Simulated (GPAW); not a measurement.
# Corundum Al₂O₃ at 532 nm: refractive index, reflectivity and Brewster angle from one shifted oscillator

An uncoated sapphire window in a green laser beam loses light at each face, unless it is tilted to the Brewster angle and the polarisation is right. Both the loss and the angle follow from the refractive index. Here the index of corundum, the R-3c phase of Al₂O₃, is estimated for a field in the xy plane from a computed spectrum whose gap is corrected to a measured one.

| quantity | symbol | value | unit | origin |
| --- | --- | --- | --- | --- |
| origin of the cell | $\text{cell}$ | measured (diffraction) | – | structure |
| k-point mesh of the calculation | $\mathbf{k}$ | 6×6×6 | – | setting of the run |
| Lorentzian broadening of the spectrum | $\eta$ | 0.1 | eV | setting of the run |
| static ε₁, independent particles | $\varepsilon_0$ | 3.2504 | – | computed [1] |
| photon energy below the computed edge | $E_b$ | 3.058 | eV | chosen condition |
| ε₁ there | $\varepsilon_b$ | 3.4127 | – | computed [1] |
| static constant with local fields (RPA) | $\varepsilon_{LF}$ | 3.145 | – | computed [1] |
| computed least direct gap | $E_g^{KS}$ | 6.106 | eV | computed [2] |
| measured gap (optical band gap of host from absorption) | $E_g^{exp}$ | 8.7 | eV | measured [3] |
| wavelength of the measurement | $\lambda$ | 532 | nm | condition of the measurement |

[1] Computed: GPAW 26.7.0, DFT, LDA, plane-wave PAW (GPAW data sets), scalar-relativistic, linear-response TDDFT, optical limit.

[2] Computed: GPAW 26.7.0, DFT, LDA, plane-wave PAW (GPAW data sets), scalar-relativistic, ground state.

[3] Measured: "Multi-petahertz electron interference in Cr:Al2O3 solid-state material" (2018, PubMed Central 5906618); optical absorption, quoted from earlier work; high-purity reference sample; literature value quoted for a high-purity sample; optical absorption edge, temperature not stated, exciton effects not separated.

Constants: $hc$ = 1239.8 eV nm.

## A student's solution (contains one mistake)

The two values of $\varepsilon_1$ give the oscillator energy:

$$E_0=\frac{3.058\ \text{eV}}{\sqrt{1-2.2504/2.4127}}=11.8\ \text{eV}$$

The gap must rise by $\Delta=8.7-6.106=2.59$ eV. The local-field factor is $2.145/2.2504=0.9532$, so the static susceptibility becomes

$$\chi=2.2504\times0.9532\times\frac{11.8}{11.8+2.59}=1.759$$

The photon energy is $1239.8/532=2.330$ eV, and

$$n=\sqrt{1+\frac{1.759\times14.39^2}{14.39^2-2.330^2}}=1.675$$

The reflectivity is

$$R=\frac{1.675-1}{1.675+1}=0.252$$

and the Brewster angle is $\arctan 1.675=59.2^\circ$.

## Tutor's comments: the energy does not balance

The index and the angle are right, but the reflectivity is not. The last ratio compares field amplitudes, whereas $R$ compares intensities, which go as the square of the field.

An energy check exposes the slip. The transmitted fraction at one face is $T=4n/(n+1)^2$, about 0.94 for this index. Added to the student's $R$, it makes about 1.2, although a transparent face must give $R+T=1$.

## From many transitions to one

For independent electrons below the absorption edge, with broadening neglected,

$$\varepsilon(E)-1=\frac{2e^2}{\varepsilon_{\rm vac}V}\sum_t\frac{|x_t|^2E_t}{E_t^2-E^2}$$

Here $t$ runs over all transitions in the crystal volume $V$, with spins counted separately. $E_t$ is the transition energy and $x_t$ the position matrix element along the field.

The first approximation gives every transition the same energy $E_0$:

$$\varepsilon(E)-1=(\varepsilon_0-1)\frac{E_0^2}{E_0^2-E^2}$$

Applied at $E_b$, this fixes

$$E_0=\frac{E_b}{\sqrt{1-(\varepsilon_0-1)/(\varepsilon_b-1)}}$$

The second approximation raises all empty bands by $\Delta$ and leaves the wave functions, hence $x_t$, unchanged. At $E=0$ each term of the sum is $|x_t|^2/E_t$, so the static susceptibility falls by the factor $E_0/(E_0+\Delta)$, while the resonance moves to $E_0+\Delta$.

The third approximation treats local fields as a constant factor $f_{LF}=(\varepsilon_{LF}-1)/(\varepsilon_0-1)$.

At normal incidence the tangential electric and magnetic fields are continuous: $1+r=t$ and $1-r=nt$, where $r$ and $t$ are now the reflected and transmitted amplitudes. Hence $r=(1-n)/(1+n)$ and

$$R=r^2=\left(\frac{n-1}{n+1}\right)^2,\qquad T=nt^2=\frac{4n}{(n+1)^2}$$

At the Brewster angle the reflected and refracted rays are perpendicular. Snell's law then reads $\sin\theta_B=n\cos\theta_B$, or $\tan\theta_B=n$.

## The working redone

The oscillator energy rests on a small difference, which is best formed first:

$$1-\frac{\varepsilon_0-1}{\varepsilon_b-1}=\frac{3.4127-3.2504}{2.4127}=\frac{0.1623}{2.4127}=0.06727$$

$$E_0=\frac{3.058\ \text{eV}}{\sqrt{0.06727}}=11.8\ \text{eV}$$

The shifted resonance lies at $11.8+2.59=14.39$ eV. With local fields and the shift,

$$\chi=\frac{2.145\times11.8}{14.39}=\frac{25.31}{14.39}=1.759$$

$$n=\sqrt{1+\frac{1.759\times207.1}{207.1-2.330^2}}=\sqrt{1+\frac{364.2}{201.6}}=1.675$$

Two variants help to locate the error. Without shift or local fields,

$$n^{(0)}=\sqrt{1+\frac{2.2504\times11.8^2}{11.8^2-2.330^2}}=\sqrt{1+\frac{313.3}{133.8}}=1.828$$

With local fields and the resonance moved, but the static value kept,

$$n^{(1)}=\sqrt{1+\frac{2.145\times207.1}{201.6}}=\sqrt{1+\frac{444.2}{201.6}}=1.790$$

For the full estimate, the corrected reflectivity and the angle are

$$R=\left(\frac{0.675}{2.675}\right)^2=0.0637,\qquad \theta_B=\arctan1.675=59.2^\circ$$

| quantity | by hand | reference | unit | hand value less reference |
| --- | --- | --- | --- | --- |
| index, shifted oscillator with local fields, against measurement (at 532 nm, isotropic polycrystal average) | 1.675 | 1.767 (a) | – | −0.092 (−5.2 %) |
| index, static value kept, against measurement (at 532 nm, isotropic polycrystal average) | 1.790 | 1.767 (a) | – | +0.023 (+1.3 %) |
| index, unshifted, no local fields, against measurement (at 532 nm, isotropic polycrystal average) | 1.828 | 1.767 (a) | – | +0.061 (+3.5 %) |

(a) Measured: "Acoustic Phonon Dispersion Engineering in Bulk Crystals via Incorporation of Dopant Atoms" (2018, arXiv:1803.08954); prism coupling; transparent dense polycrystal made by CAPAD; polycrystalline ceramic, birefringence not resolved; same value given for undoped and Nd-doped samples.

## Why the corrected estimate is too low

The reference is a prism-coupling measurement on a dense polycrystalline ceramic, so it averages over crystal directions. Sapphire is weakly birefringent, and its index for a field in the xy plane is slightly the larger one. A strictly matched comparison would therefore widen the shortfall a little.

The variants show where the shortfall enters. Reducing the static strength lowers the index by $1.790-1.675=0.115$, more than the whole miss of 0.092. About four fifths of that reduction would have to be undone.

One part of the excess comes from using a single oscillator. The surviving fraction of each transition's static strength, $1/(1+\Delta/E_t)$, is a convex function of $1/E_t^2$, the quantity whose average the fit to $E_0$ represents. A spread of transition energies therefore loses less strength than one oscillator does. This has the right sign but cannot carry the miss: the loss would have to fall from about eighteen per cent to about four, which needs an effective transition energy some twenty-five times $\Delta$, over 60 eV. That is implausibly high for the valence transitions that dominate the static response.

The main cause, argued rather than shown here, is the missing attraction between the excited electron and the hole, which returns strength to low energies. The shift itself is not too large. The measured optical edge lies below the quasiparticle gap, because of exciton binding and lattice motion, so a truer $\Delta$ would lower the index further.

The closeness of $n^{(1)}$ is thus a cancellation: the semilocal gap is too small, which raises the static value, and the absent attraction lowers it.

## What this means for a window

Since $dR/R=4\,dn/(n^2-1)$, raising the index by the amount of the miss would raise the reflectivity by about a fifth. The Brewster angle would grow by only a little over a degree. In a single crystal that angle also depends on the cut and on both indices, so the isotropic formula is a guide.

The oscillator fails near and above the absorption edge, where the spectrum has structure and absorption. It also fails towards the infrared, where polar phonons lower the index. In green light their effect is small, and it too would move the estimate down.

## The next calculation

The next step is a quasiparticle band structure (GW) followed by the Bethe–Salpeter equation for the electron–hole pair. The wider quasiparticle gap would lower the index and the attraction would raise it. The net change from the present estimate should be upward, and the reflectivity and the Brewster angle would rise with it.

Measured cost of this study's runs, whether or not they are used above (GPAW, LDA, Al2O3, 10 atoms, k-mesh 6×6×6, cutoff 450 eV), all on 1 thread of Arm Neoverse V1, shared host:

| run | local-field cutoff | wall time |
| --- | --- | --- |
| SCF | – | 66 s |
| states at fixed density | – | 2.4 min |
| dielectric function | 60 eV | 35 s |

Each time is that of one step. Some steps read the files of earlier runs, which need not all be listed here.

[Starting structures of one or more of these runs were taken from the Crystallography Open Database.]
